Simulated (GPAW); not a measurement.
Consider MgCr2O4 (Fd-3m).

```cif
data_structure
_symmetry_space_group_name_H-M 'P 1'
_symmetry_Int_Tables_number 1
_cell_length_a 5.8894
_cell_length_b 5.8894
_cell_length_c 5.8894
_cell_angle_alpha 60.000
_cell_angle_beta 60.000
_cell_angle_gamma 60.000
_cell_volume 144.44
loop_
_atom_site_label
_atom_site_type_symbol
_atom_site_fract_x
_atom_site_fract_y
_atom_site_fract_z
_atom_site_occupancy
Cr1 Cr 0.12500 0.62500 0.12500 1
Cr2 Cr 0.12500 0.12500 0.62500 1
Cr3 Cr 0.62500 0.12500 0.12500 1
Cr4 Cr 0.12500 0.12500 0.12500 1
Mg5 Mg 0.75000 0.75000 0.75000 1
Mg6 Mg 0.50000 0.50000 0.50000 1
O7 O 0.88628 0.88628 0.34114 1
O8 O 0.36372 0.90885 0.36372 1
O9 O 0.88628 0.88628 0.88628 1
O10 O 0.90885 0.36372 0.36372 1
O11 O 0.88628 0.34114 0.88628 1
O12 O 0.36372 0.36372 0.90885 1
O13 O 0.34114 0.88628 0.88628 1
O14 O 0.36372 0.36372 0.36372 1
```

Absorber: atom 1, with 6 O at 1.99 Å (octahedral, site symmetry -3m). Method: GPAW, LDA + U (Cr 3 eV), full core hole (charged cell), 14-atom cell with 5.9 Å between holes, 4×4×4 k points, dipole transitions, Gaussian full width 1.08 eV up to 4 eV, rising linearly to 3.5 eV at 25 eV.

Q: Predict the near-edge structure at the Cr K edge.

Main maxima up to 30 eV above the zero (height): 18.6 eV (3.25). A K edge sees empty p states. The first eV above the zero hold little dipole weight, as the lowest empty bands are of d character; the main edge, of 4p character, rises through 0.6 near 10 eV above the zero. The total-energy difference plus the lowest empty eigenvalue puts the zero at 5970.85 eV. The tabulated edge of the element is 5989 eV. The functional and the charged cell's background leave an error in such absolute values: in the free atom LDA prices this hole 14.7 eV below PBE (computed apart), and PBE is itself good to a few eV.

The Cr K spectrum (energy from the lowest empty level; intensity scaled to a mean of 1 over the first 20 eV):

| E (eV) | intensity |
| --- | --- |
| -2.0 | 0.00 |
| -1.0 | 0.00 |
| 0.0 | 0.01 |
| 1.0 | 0.01 |
| 2.0 | 0.00 |
| 3.0 | 0.03 |
| 4.0 | 0.03 |
| 5.0 | 0.05 |
| 6.0 | 0.08 |
| 7.0 | 0.18 |
| 8.0 | 0.23 |
| 9.0 | 0.32 |
| 10.0 | 0.61 |
| 11.0 | 0.89 |
| 12.0 | 1.16 |
| 13.0 | 1.25 |
| 14.0 | 1.31 |
| 15.0 | 1.58 |
| 16.0 | 1.99 |
| 17.0 | 2.57 |
| 18.0 | 3.14 |
| 19.0 | 3.20 |
| 20.0 | 2.64 |
| 21.0 | 1.82 |
| 22.0 | 1.18 |
| 23.0 | 0.88 |
| 24.0 | 0.79 |
| 25.0 | 0.79 |
| 26.0 | 0.82 |
| 27.0 | 0.88 |
| 28.0 | 1.01 |
| 29.0 | 1.21 |
| 30.0 | 1.47 |
| 31.0 | 1.70 |
| 32.0 | 1.82 |

The hole lies in one spin channel, while the script sums the empty states of both and takes the lower zero; where the two channels are split, this blurs and shifts the curve. Quadrupole 1s→3d transitions, which feed the pre-edge, are not in the dipole spectrum. The spins start antiferromagnetically in a simple order, which needn't be the measured one; gap and edge can depend on it. The holes are only 5.9 Å apart, so the shape is probably not converged with cell size; no larger cell was run here. The mesh is coarse (0.33 Å⁻¹ between points), so small maxima may be mesh ripples. Lifetime broadening is put in by hand, and intensities beyond about 20 eV depend on it and on the partial waves. The structure is a published determination, not relaxed.

Wall times of the underlying runs (GPAW, LDA+U, spin-polarised, MgCr2O4, 14 atoms, cutoff 500 eV), all on 4 MPI ranks of Intel Xeon Platinum 8259CL at 2.50GHz (Skylake/Cascade Lake), shared host:

| run | k-mesh | spectrum's k-mesh | empty bands | core hole | wall time |
| --- | --- | --- | --- | --- | --- |
| SCF | 3×3×3 | – | – | – | 68 s |
| core-level spectrum | 4×4×4 | 4×4×4 | 109 | FCH | 5.3 min |

[Banner, clock and machine lines of the logs are left out without a mark of their own.]

[Logs are printed without paths, hosts, clocks, repeated set-up lines and the standing remarks that a program may print on its own settings, such as how far it seeks lower states.]

[Hosts, paths, dates, database ids (printed as entryN), source tags and the programs' standing remarks are cut or masked in the printed files.]

[Lists of maxima count a maximum above −3 eV only where it reaches 4 % of the highest in the window and stands out from its surroundings by 2 % of it (1.5 % where it reaches 55 %); shoulders and weaker maxima are passed over, and of the rest the first, up to two pre-edge ones and the few strongest are named.]
